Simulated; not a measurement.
# Lattice dynamics of NbN (P6_3/mmc)

How does NbN (P6_3/mmc) vibrate, and is this structure a minimum?

Calculated with an electronic-structure code; DFT PBEsol, scalar-relativistic, plane waves, PAW.

This is a report of a sequence of runs, with most program output left out.

## 1. The starting structure

It takes space group P6_3/mmc (No. 194, hexagonal). Conventional cell: a = 2.967 Å, b = 2.967 Å, c = 5.538 Å, α = 90.00°, β = 90.00°, γ = 120.00°. Nearest to Nb lie 6 N at 2.20 Å. N has 6 Nb at 2.20 Å nearest. Farther neighbours and most contacts between anions are not listed.

## 2. Bringing the structure to rest

Harmonic phonons are second derivatives at a point where the forces vanish, and they are wanted at zero stress, so atoms and cell are relaxed first.

File input.yaml:

```yaml
crystal:
  lattice:
    - [2.967, 0.0, 0.0]
    - [-1.4835, 2.569497373, 0.0]
    - [0.0, 0.0, 5.538]
  atoms:
    - { symbol: Nb, position: [0.3333333333, 0.6666666667, 0.25] }
    - { symbol: Nb, position: [0.6666666667, 0.3333333333, 0.75] }
    - { symbol: "N", position: [0.0, 0.0, 0.0] }
    - { symbol: "N", position: [0.0, 0.0, 0.5] }
kpoints:
  mp_grid: { grid: [21, 21, 10] }
hamiltonian:
  xc: pbesol
scf:
  occupations: { method: gaussian, width: 0.1 }
output:
  forces: true
  stress: true
  eigenvalues: true
  write_density: true
  write_potential: true
  elf: true
  volumetric_format: npy
relax:
  adjacent_minimum: "off"
  f_tol: 0.005
  max_steps: 80
  cell: { stress_tol: 0.05 }
```

Command:

```console
> dft run input.yaml --threads 8 --pin off --max-ram 14336MiB --backend cpu --events-out ev --progress --plain --runs-dir out
```

Elapsed: 13 s, on 8 threads of Arm Neoverse V2, shared host; peak memory 0.55 GiB; 96 s of CPU time.

Relaxation path:

```csv
step,energy less that of the first step (eV),largest force component (eV/Å),pressure (GPa),volume (Å³)
1,0.0000,0.0000,-3.75,42.22
2,-0.0068,0.0000,1.31,41.60
3,-0.0071,0.0000,0.00,41.75
4,-0.0071,0.0000,-0.06,41.76
5,-0.0071,0.0000,0.00,41.75
6*,-0.0059,0.0000,-0.04,41.75
7,-0.0059,0.0000,0.00,41.75
8*,-0.0059,0.0000,0.00,41.75
```

Relaxation steps marked * repeat the geometry before them on a plane-wave basis chosen anew for their cell, so energy and pressure can jump there. Relaxation step 4 was tried and not accepted.

The run keeps the 24 symmetry operations that it works with, so distortions that break them were not tested.

```csv
"conventional cell, symmetrised",before,after,change
a (Å),2.967,2.959,-0.3 %
b (Å),2.967,2.959,-0.3 %
c (Å),5.538,5.507,-0.6 %
volume (Å³/atom),10.56,10.44,-1.1 %
```

The relaxed structure:

```
Nb N
1.0
     2.95875    0.00000    0.00000
    -1.47938    2.56235    0.00000
     0.00000    0.00000    5.50661
Nb N
2 2
Direct
  0.33333 0.66667 0.25000
  0.66667 0.33333 0.75000
  0.00000 0.00000 0.00000
  0.00000 0.00000 0.50000
```

This step gave:

* pressure: -6.03e-4 GPa
* volume per atom: 10.44 Å³
* gap on the k-mesh: 0 eV

ELF in the ac plane at fractional y = 1.000, with atoms of N within 0.2 Å of it. It is the smooth field of the valence electrons, not physical close to the nuclei.

Values, 24 rows by 15 columns, each cell a mean:
```
0.24 0.41 0.70 0.80 0.74 0.50 0.23 0.12 0.12 0.23 0.50 0.74 0.80 0.70 0.41
0.67 0.73 0.79 0.77 0.60 0.32 0.14 0.08 0.08 0.14 0.32 0.60 0.77 0.79 0.73
0.78 0.77 0.73 0.59 0.36 0.18 0.12 0.11 0.11 0.12 0.18 0.36 0.59 0.73 0.77
0.60 0.58 0.48 0.32 0.19 0.17 0.21 0.26 0.26 0.21 0.17 0.19 0.32 0.48 0.58
0.29 0.28 0.22 0.16 0.17 0.26 0.39 0.47 0.47 0.39 0.26 0.16 0.16 0.22 0.27
0.14 0.14 0.13 0.13 0.18 0.33 0.49 0.58 0.58 0.50 0.33 0.18 0.13 0.13 0.14
0.25 0.24 0.19 0.15 0.17 0.27 0.41 0.49 0.49 0.41 0.27 0.16 0.15 0.19 0.24
0.57 0.54 0.43 0.29 0.18 0.17 0.23 0.28 0.28 0.23 0.17 0.18 0.29 0.43 0.54
0.77 0.76 0.71 0.55 0.33 0.17 0.12 0.12 0.12 0.12 0.17 0.33 0.55 0.71 0.76
0.70 0.74 0.79 0.76 0.57 0.30 0.13 0.08 0.08 0.13 0.30 0.57 0.76 0.79 0.74
0.30 0.46 0.72 0.80 0.72 0.48 0.22 0.11 0.11 0.22 0.48 0.72 0.80 0.72 0.46
0.03 0.20 0.61 0.80 0.76 0.56 0.28 0.14 0.14 0.28 0.56 0.76 0.80 0.61 0.20
0.24 0.41 0.70 0.80 0.74 0.50 0.23 0.12 0.12 0.23 0.50 0.74 0.80 0.70 0.41
0.67 0.73 0.79 0.77 0.60 0.32 0.14 0.08 0.08 0.14 0.32 0.60 0.77 0.79 0.73
0.78 0.77 0.73 0.59 0.36 0.18 0.12 0.11 0.11 0.12 0.18 0.36 0.59 0.73 0.77
0.60 0.58 0.48 0.32 0.19 0.17 0.21 0.26 0.26 0.21 0.17 0.19 0.32 0.48 0.58
0.29 0.27 0.22 0.16 0.16 0.26 0.39 0.47 0.47 0.39 0.26 0.17 0.16 0.22 0.28
0.14 0.14 0.13 0.13 0.18 0.33 0.50 0.58 0.58 0.49 0.33 0.18 0.13 0.13 0.14
0.25 0.24 0.19 0.15 0.16 0.27 0.41 0.49 0.49 0.41 0.27 0.17 0.15 0.19 0.24
0.57 0.54 0.43 0.29 0.18 0.17 0.23 0.28 0.28 0.23 0.17 0.18 0.29 0.43 0.54
0.77 0.76 0.71 0.55 0.33 0.17 0.12 0.12 0.12 0.12 0.17 0.33 0.55 0.71 0.76
0.70 0.74 0.79 0.76 0.57 0.30 0.13 0.08 0.08 0.13 0.30 0.57 0.76 0.79 0.74
0.30 0.46 0.72 0.80 0.72 0.48 0.22 0.11 0.11 0.22 0.48 0.72 0.80 0.72 0.46
0.03 0.20 0.61 0.80 0.76 0.56 0.28 0.14 0.14 0.28 0.56 0.76 0.80 0.61 0.20
```
Columns run along a (3.0 Å), rows up along c (5.5 Å). Atoms in or near the plane, at fractional coordinates: N at (0.00, 0.00), N at (0.00, 0.50).

Electrostatic potential energy in the ac plane at fractional y = 1.000, with atoms of N within 0.2 Å of it. With pseudopotentials it is smooth inside the atoms' cores, unlike the true potential.

Values in eV, 24 rows by 15 columns, each cell a mean:
```
-43 -42 -24   0  16  18  19  18  18  19  18  16   0 -24 -42
-25 -19  -6  10  17  17  16  16  16  16  17  17  10  -6 -19
  3   6  12  16  16  14  12  11  11  12  14  16  16  12   6
 17  17  17  16  14  11   6   4   4   6  11  14  16  17  17
 19  19  18  16  12   7   1  -3  -3   1   7  12  16  18  19
 19  19  17  15  11   4  -2  -7  -7  -2   4  11  15  17  19
 19  19  18  15  12   6   0  -4  -4   0   6  12  15  18  19
 17  18  17  16  14  10   6   3   3   6  10  14  16  17  18
  6   8  13  16  16  14  12  10  10  12  14  16  16  13   8
-21 -16  -3  11  17  17  16  15  15  16  17  17  11  -3 -16
-41 -39 -22   1  16  18  18  18  18  18  18  16   1 -22 -39
-45 -45 -31  -5  15  19  19  19  19  19  19  15  -5 -31 -45
-43 -42 -24   0  16  18  19  18  18  19  18  16   0 -24 -42
-25 -19  -6  10  17  17  16  16  16  16  17  17  10  -6 -19
  3   6  12  16  16  14  12  11  11  12  14  16  16  12   6
 17  17  17  16  14  11   6   4   4   6  11  14  16  17  17
 19  19  18  16  12   7   1  -3  -3   1   7  12  16  18  19
 19  19  17  15  11   4  -2  -7  -7  -2   4  11  15  17  19
 19  19  18  15  12   6   0  -4  -4   0   6  12  15  18  19
 17  18  17  16  14  10   6   3   3   6  10  14  16  17  18
  6   8  13  16  16  14  12  10  10  12  14  16  16  13   8
-21 -16  -3  11  17  17  16  15  15  16  17  17  11  -3 -16
-41 -39 -22   1  16  18  18  18  18  18  18  16   1 -22 -39
-45 -45 -31  -5  15  19  19  19  19  19  19  15  -5 -31 -45
```
Columns run along a (3.0 Å; values clipped at the 3rd and 97th percentile), rows up along c (5.5 Å). Atoms in or near the plane, at fractional coordinates: N at (0.00, 0.00), N at (0.00, 0.50).

Valence density in the ac plane at fractional y = 1.000, with atoms of N within 0.2 Å of it. It is the smooth field of the valence electrons, not physical close to the nuclei.

Ten even steps from '0' (0.2 e/Å³) to '9' (3.6 e/Å³):
```
997310000001379
874210000001247
432100000000123
111000000000011
000000111100000
000001222210000
000001233210000
000001222210000
000000111100000
111000000000011
432100000000123
874210000001247
997310000001379
997410000001479
997310000001379
874210000001247
432100000000123
111000000000011
000000111100000
000001222210000
000001233210000
000001222210000
000000111100000
111000000000011
432100000000123
874210000001247
997310000001379
997410000001479
```
Columns run along a (3.0 Å), rows up along c (5.5 Å). Atoms in or near the plane, at fractional coordinates: N at (0.00, 0.00), N at (0.00, 0.50).

In this step the volume went from 10.56 to 10.44 Å³/atom.

## 3. Tight relaxation

Phonons need a cell at rest on their own settings, so the relaxation is repeated with tight tolerances on forces and stress, using the mesh and the filling of the phonon run that follows.

File input.yaml:

```yaml
crystal:
  lattice:
    - [2.9587501649, 0.0, 0.0]
    - [-1.4793750825, 2.5623528063, 0.0]
    - [0.0, 0.0, 5.5066126141]
  atoms:
    - { symbol: Nb, position: [0.3333333333, 0.6666666667, 0.25] }
    - { symbol: Nb, position: [0.6666666667, 0.3333333333, 0.75] }
    - { symbol: "N", position: [0.0, 0.0, 0.0] }
    - { symbol: "N", position: [0.0, 0.0, 0.5] }
kpoints:
  mp_grid: { grid: [21, 21, 10] }
hamiltonian:
  xc: pbesol
scf:
  occupations: { method: methfessel_paxton, width: 0.2 }
output:
  forces: true
  stress: true
  eigenvalues: true
relax:
  adjacent_minimum: "off"
  f_tol: 0.001
  max_steps: 60
  cell: { stress_tol: 0.01 }
```

Elapsed: 6.5 s, on 8 threads; peak memory 0.54 GiB.

Little changed from the start: no atom moved by 0.005 Å and no cell edge by 0.1 %.

This step gave:

```yaml
pressure: -6.27e-5 GPa
```

The forces vanish by symmetry and the pressure is 0.000 GPa, within the tolerances set. The cell now holds 10.44 Å³/atom.

## 4. Modes at Γ

The zone centre comes first: it holds the modes that light can see, as far as symmetry allows. No field response is asked, since the mesh shows no gap.

input.yaml, the sections that differ from step 3:

```yaml
crystal:
  lattice:
    - [2.9586158861, 0.0, 0.0]
    - [-1.4793079431, 2.5622365174, 0.0]
    - [0.0, 0.0, 5.506935769]
  atoms:
    - { symbol: Nb, position: [0.3333333333, 0.6666666667, 0.25] }
    - { symbol: Nb, position: [0.6666666667, 0.3333333333, 0.75] }
    - { symbol: "N", position: [0.0, 0.0, 0.0] }
    - { symbol: "N", position: [0.0, 0.0, 0.5] }
output:
  eigenvalues: true
phonons:
  method: dfpt
# kpoints, hamiltonian, scf: as in step 3
# relax: removed
```

Wall time 67 s (8 threads); peak memory 3.5 GiB.

This step gave:

```yaml
sum_rule_residual_before_enforcement: 7.73e-5 eV/Å²
point_group: 6/mmm
highest_optical_mode_at_the_zone_centre_no_lo_to_term: 661.7 cm⁻¹
lowest_optical_zone_centre_mode: 176.0 cm⁻¹
```

Patterns of degenerate modes are one choice out of their space. Modes at Γ, with each element's share of the kinetic energy:

```csv
mode,frequency (cm⁻¹),symmetry,Nb %,N %
1,0.0,acoustic,87,13
2,0.0,acoustic,87,13
3,0.0,acoustic,87,13
4,176.0,E2g,100,0
5,176.0,E2g,100,0
6,340.9,B1g,100,0
7,457.9,E1u,13,87
8,457.9,E1u,13,87
9,493.6,E2u,0,100
10,493.6,E2u,0,100
11,632.0,A2u,13,87
12,661.7,B2u,0,100
```

Displacements in mode 5 (176.0 cm⁻¹), the largest set to 1:
```
Nb1  0.00 -1.00  0.00
Nb2  0.00  1.00  0.00
N3   0.00  0.00  0.00
N4   0.00  0.00  0.00
```

Displacements in mode 12 (661.7 cm⁻¹), the largest set to 1:
```
Nb1  0.00  0.00  0.00
Nb2  0.00  0.00  0.00
N3   0.00  0.00  1.00
N4   0.00  0.00 -1.00
```

Before it was imposed, the acoustic sum rule was missed by 7.7e-5 eV/Å². Small misses are needed for a sound result but don't prove that mesh and cutoff are converged. The lowest optical mode is real, 176 cm⁻¹.

## 5. The dispersion

Stability and thermal properties need the whole zone. Linear response on a 3×3×2 q mesh gives force constants as far as a supercell of that size would.

input.yaml: that of step 4 with these lines changed.

```diff
@@ -20 +20,9 @@
   method: dfpt
+  qmesh: [3, 3, 2]
+  temperatures: { t_max: 1000, t_step: 50 }
+  qpath:
+    path:
+      - [[0.0, 0.0, 0.0], [0.5, 0.0, 0.0], [0.33333333, 0.33333333, 0.0], [0.0, 0.0, 0.0], [0.0, 0.0, 0.5], [0.5, 0.0, 0.5], [0.33333333, 0.33333333, 0.5], [0.0, 0.0, 0.5]]
+      - [[0.5, 0.0, 0.5], [0.5, 0.0, 0.0]]
+      - [[0.33333333, 0.33333333, 0.5], [0.33333333, 0.33333333, 0.0]]
+    npoints: 10
```

Wall time 6.7 min (8 threads); peak memory 5.5 GiB.

This step gave:

```yaml
sum_rule_residual_before_enforcement: 7.36e-5 eV/Å²
lowest_frequency_on_the_path: 0 cm⁻¹
highest_frequency_on_the_path_or_at_a_solved_wavevector: 662.1 cm⁻¹
mean_frequency: 395.9 cm⁻¹
debye_temperature_second_moment: 796 K
logarithmic_mean_frequency: 357.9 cm⁻¹
lowest_mode_on_the_q_mesh_acoustic_modes_at_gamma_apart: 132.8 cm⁻¹
zero_point_energy_per_atom: 73.62 meV
heat_capacity_at_300_k: 18.32 J/(mol atoms K)
vibrational_entropy_at_300_k: 15.27 J/(mol atoms K)
edges_of_the_widest_gap_between_branches_on_path_and_mesh: 340.9, 457.9 cm⁻¹
```

Frequencies (cm⁻¹) solved at each irreducible wavevector; negative means imaginary. Frequencies by wavevector, by row:

```csv
q in reciprocal lattice units,star,mode 1,mode 2,mode 3,mode 4,mode 10,mode 11,mode 12
0 0 0,1,0,0,0,176,493.6,632,661.7
0 0 -0.5,1,132.8,132.8,132.8,132.8,473.3,655.8,655.8
0 0.3333 0,6,186.6,192.3,228.4,271.4,559.4,579,630.5
0 0.3333 -0.5,6,210.2,210.2,229.2,229.2,551.6,600.9,600.9
0.3333 0.3333 0,2,234.7,234.7,267.9,271.4,555.5,555.5,613.9
0.3333 0.3333 -0.5,2,237,237,274.8,274.8,557.1,571.2,571.2
```

Interpolated from a 3×3×2 q mesh, rough between the solved points. The phonon branches at the labelled points (cm⁻¹):

```csv
point,branch 1,branch 2,branch 3,branch 4,branch 9,branch 10,branch 11,branch 12
Γ,0,0,0,176,494,494,632,662
halfway,154,157,214,240,530,534,596,641
M,214,221,241,253,534,578,584,621
halfway,227,236,244,249,532,567,575,617
K,235,235,268,271,545,556,556,614
halfway,172,175,227,258,538,541,584,636
Γ,0,0,0,176,494,494,632,662
halfway,74,74,132,166,487,487,641,662
A,133,133,133,133,473,473,656,656
halfway,188,188,214,214,530,530,618,618
L,230,230,235,235,564,564,592,592
halfway,234,234,250,250,563,563,582,582
H,237,237,275,275,557,557,571,571
halfway,203,203,223,223,538,538,608,608
A,133,133,133,133,473,473,656,656
jump to L,230,230,235,235,564,564,592,592
halfway,219,225,238,246,543,579,581,611
M,214,221,241,253,534,578,584,621
jump to H,237,237,275,275,557,557,571,571
halfway,236,236,273,273,547,556,556,602
K,235,235,268,271,545,556,556,614
```

Tetrahedra on a 24×24×12 mesh, mean over bins of 10 cm-1. Interpolated from a 3×3×2 q mesh, rough between the solved points. Table of phonon density of states by wavenumber; read off at these points:

```csv
wavenumber (cm⁻¹),phonon density of states (1/cm⁻¹/cell)
5,0
25,8.0e-5
45,4.0e-4
55,6.3e-4
75,0.00126
95,0.00221
115,0.00358
125,0.00456
145,0.00712
165,0.0113
185,0.0197
205,0.0294
215,0.0420
235,0.0742
255,0.0401
275,0.0168
285,0.0394
295,0.0368
305,0.0374
325,0.0104
345,0
365,0
375,0
395,0
415,0
435,0
455,2.1e-4
465,0.00433
485,0.0146
505,0.0439
515,0.0666
525,0.0512
545,0.0516
555,0.0438
575,0.0403
595,0.0205
615,0.0309
625,0.0232
645,0.0104
665,8.1e-4
```

Phonopy on the run's constants, 21x21x11 mesh, Gaussian sigma 5.0 cm-1. Interpolated from a 3×3×2 q mesh, rough between the solved points. The partial phonon density of states by wavenumber; read off at these points; values in 1/cm⁻¹/cell:

```csv
wavenumber (cm⁻¹),N,Nb
0.0,1.0e-5,3.7e-5
20.0,0,2.6e-5
40.0,4.3e-5,3.0e-4
60.0,1.1e-4,7.7e-4
80.0,1.4e-4,0.00104
100.0,2.8e-4,0.00216
120.0,4.0e-4,0.00338
140.0,6.3e-4,0.00594
160.0,8.6e-4,0.00963
180.0,0.00115,0.0172
200.0,0.00148,0.0248
220.0,0.00275,0.0480
232.8,0.00318,0.0664
240.0,0.00239,0.0614
260.0,9.6e-4,0.0295
280.0,6.8e-4,0.0291
300.0,6.4e-4,0.0363
303.4,6.0e-4,0.0365
320.0,2.1e-4,0.0181
340.0,7.3e-6,6.0e-4
360.0,0,0
380.0,0,0
400.0,0,0
420.0,0,0
440.0,0,0
460.0,0.00205,2.7e-4
480.0,0.0106,9.5e-4
500.0,0.0344,0.00155
515.4,0.0597,0.00259
520.0,0.0577,0.00266
540.0,0.0464,0.00195
560.0,0.0453,0.00189
580.0,0.0321,0.00154
600.0,0.0205,7.9e-4
616.9,0.0284,8.9e-4
620.0,0.0269,8.7e-4
640.0,0.0122,4.5e-4
660.0,0.00408,8.6e-5
680.0,0,0
```

Harmonic thermodynamic functions per atom, from the density of states. Interpolated from a 3×3×2 q mesh, rough between the solved points. Thermodynamic functions, by row:

```csv
T (K),F_vib (meV/atom),S (J/mol-atom/K),C_V (J/mol-atom/K)
0,73.62,0,0
50,73.59,0.264,0.973
100,73.02,2.255,5.511
200,67.41,8.756,13.63
300,54.9,15.27,18.32
400,36.07,20.91,20.76
500,11.84,25.7,22.11
600,-16.98,29.81,22.91
700,-49.77,33.38,23.42
800,-86.04,36.54,23.76
900,-125.4,39.35,24
1000,-167.5,41.89,24.17
```

Harmonic mean-square displacement, third of the trace. Interpolated from a 3×3×2 q mesh, rough between the solved points. Mean square displacements, by row:

```csv
T (K),Nb1 U_eq (Å²),Nb2 U_eq (Å²),N3 U_eq (Å²),N4 U_eq (Å²)
0,7.80e-4,7.80e-4,0.00236,0.00236
100,9.00e-4,9.00e-4,0.00244,0.00244
300,0.00176,0.00176,0.00316,0.00316
600,0.0033,0.0033,0.00506,0.00506
```

Symmetry leaves 6 wavevectors to solve. The lowest mode among them, the acoustic zeros apart, lies at q = (0, 0, -0.5) and is real, 133 cm⁻¹.

## 6. Summary of results

* space group after relaxation (within 0.01 Å): P6_3/mmc
* volume per atom: 10.4 Å³
* electronic character: no gap on this mesh
* highest optical mode at the zone centre (no LO-TO term): 662 cm⁻¹
* lowest optical zone-centre mode: 176 cm⁻¹
* lowest mode on the q mesh (acoustic modes at Γ apart): 133 cm⁻¹
* highest frequency on the path or at a solved wavevector: 662 cm⁻¹
* zero-point energy per atom: 73.6 meV
* heat capacity at 300 K: 18.3 J/(mol atoms K)
* vibrational entropy at 300 K: 15.3 J/(mol atoms K)
* Debye temperature (second moment): 796 K
* imaginary modes on the 3×3×2 q mesh: none

In words: The structure is a minimum as far as tested: no mode is imaginary at the 6 irreducible wavevectors of the 3×3×2 mesh, and the softest away from the acoustic zeros lies at 133 cm⁻¹. The optical modes at Γ span 176 to 662 cm⁻¹. The highest mode in this list at Γ, 661.7 cm⁻¹, is mostly motion of N (100 % of the kinetic energy). On the path and the mesh, the widest gap between branches runs from 341 to 458 cm⁻¹. The q mesh stands for a supercell only 8.9 Å across, so branches between the solved wavevectors are rough. With no gap, or one that is small against the smearing, the frequencies hang on the k mesh and the smearing, most of all near Kohn anomalies. These are harmonic frequencies at zero temperature: anharmonic shifts, linewidths and thermal expansion are left out.

[Logs are printed without paths, hosts, clocks, repeated set-up lines and the standing remarks that a program may print on its own settings, such as how far it seeks lower states.]

[Hosts, paths, dates, database ids (printed as entryN), source tags and the programs' standing remarks are cut or masked in the printed files.]
